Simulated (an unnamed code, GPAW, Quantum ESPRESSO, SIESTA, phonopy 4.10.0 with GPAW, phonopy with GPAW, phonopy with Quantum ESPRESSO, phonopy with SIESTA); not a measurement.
# WS2 (Tungstenite): zone-centre modes from displaced atoms, part 2 of 3

Wanted: relaxed cell and Γ modes of WS2 (Tungstenite), from more than one program.

Quantum ESPRESSO 7.5; DFT LDA, plane waves, GBRV ultrasoft pseudopotentials (first level; the others are named where they enter).

So far, highest optical zone-centre mode (no LO-TO term) (cm⁻¹): step 5 (force constants by phonopy, Quantum ESPRESSO LDA (own cell)) 442.

**7. Displaced cells, GPAW LDA (own cell)**

Level of this step: DFT LDA, scalar-relativistic, plane waves, GPAW PAW setups (GPAW).

forces.py reads:

```python
import os
import numpy as np
from ase.io import read, write
from gpaw import GPAW, PW, FermiDirac
from glob import glob
from ase.parallel import parprint, world

def calculator(label):
    return GPAW(mode=PW(600), xc='LDA', kpts={'size': (9, 9, 2), 'gamma': True}, occupations=FermiDirac(0.01),
                convergence={'forces': 1e-4, 'density': 1e-7}, maxiter=200, txt=label + '.txt')

forces = []
for name in sorted(glob('POSCAR-*')):
    atoms = read(name, format='vasp')
    atoms.calc = calculator(name.replace('POSCAR', 'disp'))
    forces.append(atoms.get_forces())
    parprint(name, 'energy', round(atoms.get_potential_energy(), 6), 'eV  largest force', round(float(abs(forces[-1]).max()), 5), 'eV/A', flush=True)
if world.rank == 0:
    np.save('forces.npy', np.array(forces))
```

POSCAR reads:

```
W  S 
 1.0000000000000000
     3.1241560722940482    0.0000000000000000    0.0000000000000000
    -1.5620780111470238    2.7055985384278154    0.0000000000000000
     0.0000000000000000    0.0000000000000000   12.1340632000000035
 W   S  
   2   4
Direct
  0.3333333333333334  0.6666666666666666  0.2500000000000000
  0.6666666666666667  0.3333333333333333  0.7500000000000001
  0.3333333333333334  0.6666666666666666  0.6214129000000000
  0.6666666666666667  0.3333333333333333  0.1214129000000001
  0.3333333333333334  0.6666666666666666  0.8785871000000000
  0.6666666666666667  0.3333333333333333  0.3785871000000000
```

displace.py reads:

```python
import phonopy
from phonopy.interface.calculator import read_crystal_structure, write_supercells_with_displacements

cell, info = read_crystal_structure('POSCAR', interface_mode='vasp')
ph = phonopy.Phonopy(cell, supercell_matrix=[1, 1, 1], primitive_matrix='P')
ph.generate_displacements(distance=0.02)
write_supercells_with_displacements('vasp', ph.supercell, ph.supercells_with_displacements)
ph.save('phonopy_disp.yaml')
print(len(ph.supercells_with_displacements), 'displaced supercells of', len(ph.supercell), 'atoms')
```

Launch:

```
> python displace.py
> mpirun -n 4 gpaw python forces.py
```

Log:

```text
POSCAR-001 energy -49.936617 eV  largest force 0.65263 eV/A
POSCAR-002 energy -49.939498 eV  largest force 0.37403 eV/A
POSCAR-003 energy -49.939547 eV  largest force 0.36104 eV/A
```

Worked out from the results:

```
net force left over, by displaced cell : 0, 1.00e-5, 1.00e-5 eV/Å
```

The largest force components lie between 0.36 and 0.65 eV/Å.

**8. Force constants by phonopy, GPAW LDA (own cell)**

phonons.py reads:

```python
import numpy as np
import phonopy

ph = phonopy.load('phonopy_disp.yaml', produce_fc=False, is_nac=False)
f = np.load('forces.npy')
ph.forces = f - f.mean(axis=1, keepdims=True)
ph.produce_force_constants()
ph.symmetrize_force_constants()
ph.run_qpoints([[0, 0, 0]])
print('THz', np.round(ph.qpoints.frequencies[0], 3))
ph.set_irreps([0, 0, 0], degeneracy_tolerance=0.05)
ph.show_irreps()
```

Launch:

```
> python phonons.py
```

Log:

```text
THz [-0.     0.     0.     0.855  0.855  1.337  8.902  8.902  8.977  8.977
 10.73  10.73  10.73  10.73  12.574 12.697 13.114 13.23 ]

-------------------------------
  Irreducible representations
-------------------------------
q-point: [0. 0. 0.]
Point group: 6/mmm
Point group at q-point: 6/mmm

Original rotation matrices:

     1         2         3         4         5         6
 --------  --------  --------  --------  --------  --------
  1  0  0  -1  0  0   1 -1  0  -1  1  0   0 -1  0   0  1  0
  0  1  0   0 -1  0   1  0  0  -1  0  0   1 -1  0  -1  1  0
  0  0  1   0  0 -1   0  0  1   0  0 -1   0  0  1   0  0 -1

     7         8         9        10        11        12
 --------  --------  --------  --------  --------  --------
 -1  0  0   1  0  0  -1  1  0   1 -1  0   0  1  0   0 -1  0
  0 -1  0   0  1  0  -1  0  0   1  0  0  -1  1  0   1 -1  0
  0  0  1   0  0 -1   0  0  1   0  0 -1   0  0  1   0  0 -1

    13        14        15        16        17        18
 --------  --------  --------  --------  --------  --------
  0 -1  0   0  1  0  -1  0  0   1  0  0  -1  1  0   1 -1  0
 -1  0  0   1  0  0  -1  1  0   1 -1  0   0  1  0   0 -1  0
  0  0 -1   0  0  1   0  0 -1   0  0  1   0  0 -1   0  0  1

    19        20        21        22        23        24
 --------  --------  --------  --------  --------  --------
  0  1  0   0 -1  0   1  0  0  -1  0  0   1 -1  0  -1  1  0
  1  0  0  -1  0  0   1 -1  0  -1  1  0   0 -1  0   0  1  0
  0  0 -1   0  0  1   0  0 -1   0  0  1   0  0 -1   0  0  1

Transformation matrix:

 1.000 -0.000  0.000
 0.000  1.000  0.000
 0.000  0.000  1.000

Rotation matrices after transformation matrix:

     E         i        C6        S3        C3        S6
 --------  --------  --------  --------  --------  --------
  1  0  0  -1  0  0   1 -1  0  -1  1  0   0 -1  0   0  1  0
  0  1  0   0 -1  0   1  0  0  -1  0  0   1 -1  0  -1  1  0
  0  0  1   0  0 -1   0  0  1   0  0 -1   0  0  1   0  0 -1

    C2        sgh       C3        S6        C6        S3
 --------  --------  --------  --------  --------  --------
 -1  0  0   1  0  0  -1  1  0   1 -1  0   0  1  0   0 -1  0
  0 -1  0   0  1  0  -1  0  0   1  0  0  -1  1  0   1 -1  0
  0  0  1   0  0 -1   0  0  1   0  0 -1   0  0  1   0  0 -1

   C2''       sgv       C2'       sgd      C2''       sgv
 --------  --------  --------  --------  --------  --------
  0 -1  0   0  1  0  -1  0  0   1  0  0  -1  1  0   1 -1  0
 -1  0  0   1  0  0  -1  1  0   1 -1  0   0  1  0   0 -1  0
  0  0 -1   0  0  1   0  0 -1   0  0  1   0  0 -1   0  0  1

    C2'       sgd      C2''       sgv       C2'       sgd
 --------  --------  --------  --------  --------  --------
  0  1  0   0 -1  0   1  0  0  -1  0  0   1 -1  0  -1  1  0
  1  0  0  -1  0  0   1 -1  0  -1  1  0   0 -1  0   0  1  0
  0  0 -1   0  0  1   0  0 -1   0  0  1   0  0 -1   0  0  1

Character table:

  1 (  -0.000): Not found. Try adjusting tolerance value in IRREPS.
    ( 3,   0.0) ( 3, 180.0) ( 2,   0.0) ( 2, 180.0) ( 0,   0.0) ( 0,   0.0)
    ( 1, 180.0) ( 1,   0.0) ( 0,   0.0) ( 0,   0.0) ( 2,   0.0) ( 2, 180.0)
    ( 1, 180.0) ( 1,   0.0) ( 1, 180.0) ( 1,   0.0) ( 1, 180.0) ( 1,   0.0)
    ( 1, 180.0) ( 1,   0.0) ( 1, 180.0) ( 1,   0.0) ( 1, 180.0) ( 1,   0.0)

  4 (   0.855): E2g
    ( 2,   0.0) ( 2,   0.0) ( 1, 180.0) ( 1, 180.0) ( 1, 180.0) ( 1, 180.0)
    ( 2,   0.0) ( 2,   0.0) ( 1, 180.0) ( 1, 180.0) ( 1, 180.0) ( 1, 180.0)
    ( 0,   0.0) ( 0,   0.0) ( 0,   0.0) ( 0,   0.0) ( 0,   0.0) ( 0,   0.0)
    ( 0,   0.0) ( 0,   0.0) ( 0,   0.0) ( 0,   0.0) ( 0,   0.0) ( 0,   0.0)

  6 (   1.337): B1g
    ( 1,   0.0) ( 1,   0.0) ( 1, 180.0) ( 1, 180.0) ( 1,   0.0) ( 1,   0.0)
    ( 1, 180.0) ( 1, 180.0) ( 1,   0.0) ( 1,   0.0) ( 1, 180.0) ( 1, 180.0)
    ( 1, 180.0) ( 1, 180.0) ( 1,   0.0) ( 1,   0.0) ( 1, 180.0) ( 1, 180.0)
    ( 1,   0.0) ( 1,   0.0) ( 1, 180.0) ( 1, 180.0) ( 1,   0.0) ( 1,   0.0)

  7 (   8.902): E2u
    ( 2,   0.0) ( 2, 180.0) ( 1, 180.0) ( 1,   0.0) ( 1, 180.0) ( 1,   0.0)
    ( 2,   0.0) ( 2, 180.0) ( 1, 180.0) ( 1,   0.0) ( 1, 180.0) ( 1,   0.0)
    ( 0,   0.0) ( 0,   0.0) ( 0,   0.0) ( 0,   0.0) ( 0,   0.0) ( 0,   0.0)
    ( 0,   0.0) ( 0,   0.0) ( 0,   0.0) ( 0,   0.0) ( 0,   0.0) ( 0,   0.0)

  9 (   8.977): E1g
[...]
11 (  10.730): Not found. Try adjusting tolerance value in IRREPS.
[...]
15 (  12.574): B2u
[...]
16 (  12.697): A1g
[...]
17 (  13.114): A2u
    ( 1,   0.0) ( 1, 180.0) ( 1,   0.0) ( 1, 180.0) ( 1,   0.0) ( 1, 180.0)
    ( 1,   0.0) ( 1, 180.0) ( 1,   0.0) ( 1, 180.0) ( 1,   0.0) ( 1, 180.0)
    ( 1, 180.0) ( 1,   0.0) ( 1, 180.0) ( 1,   0.0) ( 1, 180.0) ( 1,   0.0)
    ( 1, 180.0) ( 1,   0.0) ( 1, 180.0) ( 1,   0.0) ( 1, 180.0) ( 1,   0.0)

 18 (  13.230): B1g
    ( 1,   0.0) ( 1,   0.0) ( 1, 180.0) ( 1, 180.0) ( 1,   0.0) ( 1,   0.0)
    ( 1, 180.0) ( 1, 180.0) ( 1,   0.0) ( 1,   0.0) ( 1, 180.0) ( 1, 180.0)
    ( 1, 180.0) ( 1, 180.0) ( 1,   0.0) ( 1,   0.0) ( 1, 180.0) ( 1, 180.0)
    ( 1,   0.0) ( 1,   0.0) ( 1, 180.0) ( 1, 180.0) ( 1,   0.0) ( 1,   0.0)
```

Numbers from this step:

* highest optical zone-centre mode (no LO-TO term): 441.3 cm⁻¹
* lowest optical zone-centre mode: 28.53 cm⁻¹

No LO-TO term; unit eigenvectors of the mass-weighted matrix. The modes at Γ (shares of kinetic energy by element, %):

```tsv
mode	frequency (cm⁻¹)	W %	S %
1	0.0	74	26
2	0.0	74	26
3	0.0	74	26
4	28.5	74	26
5	28.5	74	26
6	44.6	75	25
7	296.9	0	100
8	296.9	0	100
9	299.4	0	100
10	299.4	0	100
11	357.9	26	74
12	357.9	26	74
13	357.9	25	75
14	357.9	25	75
15	419.4	0	100
16	423.5	0	100
17	437.4	26	74
18	441.3	25	75
```

The highest optical mode goes from 441.8 cm⁻¹ in the first level to 441.3 cm⁻¹, in a cell 0.3 % smaller.

**9. The two compared: Quantum ESPRESSO LDA GBRV ultrasoft 40 (own cell) and GPAW LDA 600 (own cell)**

Modes are matched by rank at each shared wavevector, so modes of unlike symmetry can be paired where their order differs.

Numbers from this step:

- root-mean-square difference: 0.46 cm⁻¹
- largest difference: 0.64 cm⁻¹

The 12 of 15 modes that differ most. Frequencies side by side:

```tsv
q (reciprocal lattice)	mode	Quantum ESPRESSO LDA GBRV ultrasoft 40 (own cell) (cm⁻¹)	GPAW LDA 600 (own cell) (cm⁻¹)
0 0 0	6	44.94	44.59
0 0 0	7	297.6	296.9
0 0 0	8	297.6	296.9
0 0 0	9	300.1	299.4
0 0 0	10	300.1	299.4
0 0 0	11	358.2	357.9
0 0 0	13	358.2	357.9
0 0 0	14	358.2	357.9
0 0 0	15	419	419.4
0 0 0	16	423.1	423.5
0 0 0	17	438	437.4
0 0 0	18	441.8	441.3
```

The largest difference on the solved modes is 0.64 cm⁻¹, 0.14 % of the first level's highest frequency.

**10. The level's own cell, SIESTA LDA DZP**

A level has its own equilibrium cell, which is sought here; levels that aren't relaxed below take the first one's cell. Strictly confined atomic orbitals (DZP) keep the basis small; forces then carry an error of the basis and a ripple from the real-space grid.

This step: DFT LDA, numerical atomic orbitals (DZP), PseudoDojo norm-conserving pseudopotentials converted to PSML (SIESTA 5.4.2).

relax.py reads:

```python
import os
import numpy as np
from ase.io import read, write
from ase.units import Rydberg
from ase.calculators.siesta import Siesta
from ase.calculators.siesta.parameters import Species
from ase.constraints import FixSymmetry
from ase.optimize import BFGS
from ase.filters import FrechetCellFilter

def calculator(label):
    return Siesta(label='siesta', directory=label, command='mpirun -n 4 siesta < PREFIX.fdf > PREFIX.out', xc='PW92', basis_set='DZP',
                  energy_shift=0.005 * Rydberg, mesh_cutoff=800 * Rydberg, spin='non-polarized', pseudo_path=os.path.abspath('pseudo'), symlink_pseudos=True,
                  species=[Species(symbol=e, basis_set='DZP', pseudopotential=e + '.psml') for e in ['W', 'S']],
                  fdf_arguments={'kgrid.MonkhorstPack': ['9 0 0 0.0', '0 9 0 0.0', '0 0 2 0.0'], 'SCF.DM.Tolerance': 1e-6, 'MaxSCFIterations': 200, 'SCF.MustConverge': True,
                                 'ElectronicTemperature': '0.01 eV', 'SCF.Mixer.Weight': 0.2, 'SCF.Mixer.History': 8, 'Diag.ParallelOverK': True,
                                 'Grid.CellSampling': ['0.5 0.5 0.0', '0.5 0.0 0.5', '0.0 0.5 0.5']})

atoms = read('POSCAR')
atoms.set_constraint(FixSymmetry(atoms, symprec=1e-3))
atoms.calc = calculator('relax')
opt = BFGS(FrechetCellFilter(atoms), trajectory='relax.traj')
if not opt.run(fmax=0.002, steps=80):
    raise RuntimeError('relaxation not converged')
print('cell', atoms.cell.cellpar().round(4), 'volume per atom', round(atoms.get_volume() / len(atoms), 4))
```

POSCAR reads:

```
W  S 
 1.0000000000000000
     3.1281349558516216    0.0000000000000000    0.0000000000000000
    -1.5640674779258112    2.7090443382336176    0.0000000000000000
     0.0000000000000000    0.0000000000000000   12.1386189999999967
 W   S  
   2   4
Direct
  0.3333333333333332  0.6666666666666665  0.2500000000000000
  0.6666666666666665  0.3333333333333333  0.7499999999999999
  0.3333333333333332  0.6666666666666665  0.6211588000000000
  0.6666666666666665  0.3333333333333333  0.1211588000000000
  0.3333333333333332  0.6666666666666665  0.8788412000000000
  0.6666666666666665  0.3333333333333333  0.3788411999999999
```

Launch:

```
> python relax.py
```

Log:

```text
[clock times left out]
Step          Energy          fmax
BFGS:    0    -5338.833218        0.309184
BFGS:    1    -5338.838428        0.190713
BFGS:    2    -5338.841672        0.138907
[...]
BFGS:   12    -5338.854592        0.002330
BFGS:   13    -5338.854593        0.000312
cell [  3.1345   3.1345  11.8503  90.      90.     120.    ] volume per atom 16.8055
```

Step by step:

```tsv
step	energy less that of the first step (eV)	largest force (eV/Å)	volume (Å³)
1	0.0000	0.3092	102.87
2	-0.0052	0.1906	102.98
3	-0.0085	0.0183	103.13
4	-0.0088	0.0062	103.12
5	-0.0130	0.0937	102.72
6	-0.0168	0.1251	102.13
7	-0.0197	0.0813	101.43
8	-0.0207	0.0118	101.22
9	-0.0209	0.0203	101.18
10	-0.0210	0.0279	101.13
11	-0.0213	0.0288	100.97
12	-0.0214	0.0141	100.86
13	-0.0214	0.0024	100.83
14	-0.0214	0.0004	100.83
```

```tsv
conventional cell, symmetrised	before	after	change
a (Å)	3.128	3.135	+0.2 %
b (Å)	3.128	3.135	+0.2 %
c (Å)	12.139	11.850	-2.4 %
volume (Å³/atom)	17.14	16.81	-2.0 %
```

The atoms that moved most (Å, as changes of fractional coordinates times the final cell):

```tsv
atom	dx	dy	dz	length
S6	0.000	0.000	0.046	0.046
S3	0.000	0.000	-0.046	0.046
S5	0.000	0.000	0.046	0.046
S4	0.000	0.000	-0.046	0.046
```

The relaxed structure:

```xyz
6
Lattice="3.1345 0.0000 0.0000 -1.5673 2.7146 0.0000 0.0000 0.0000 11.8503" Properties=species:S:1:pos:R:3 pbc="T T T"
W     0.0000    1.8097    2.9626
W     1.5673    0.9049    8.8877
S     0.0000    1.8097    7.3146
S     1.5673    0.9049    1.3895
S     0.0000    1.8097   10.4609
S     1.5673    0.9049    4.5357
```

Numbers from this step:

```yaml
volume_per_atom: 16.81 Å³
```

Its volume is 2.0 % below that of the first level.

[end of part 2 of 3]

[Host names and launcher messages were left out of these logs when they were recorded.]

[Logs are printed without paths, hosts, clocks, repeated set-up lines and the standing remarks that a program may print on its own settings, such as how far it seeks lower states.]

[Hosts, paths, dates, database ids (printed as entryN), source tags and the programs' standing remarks are cut or masked in the printed files.]
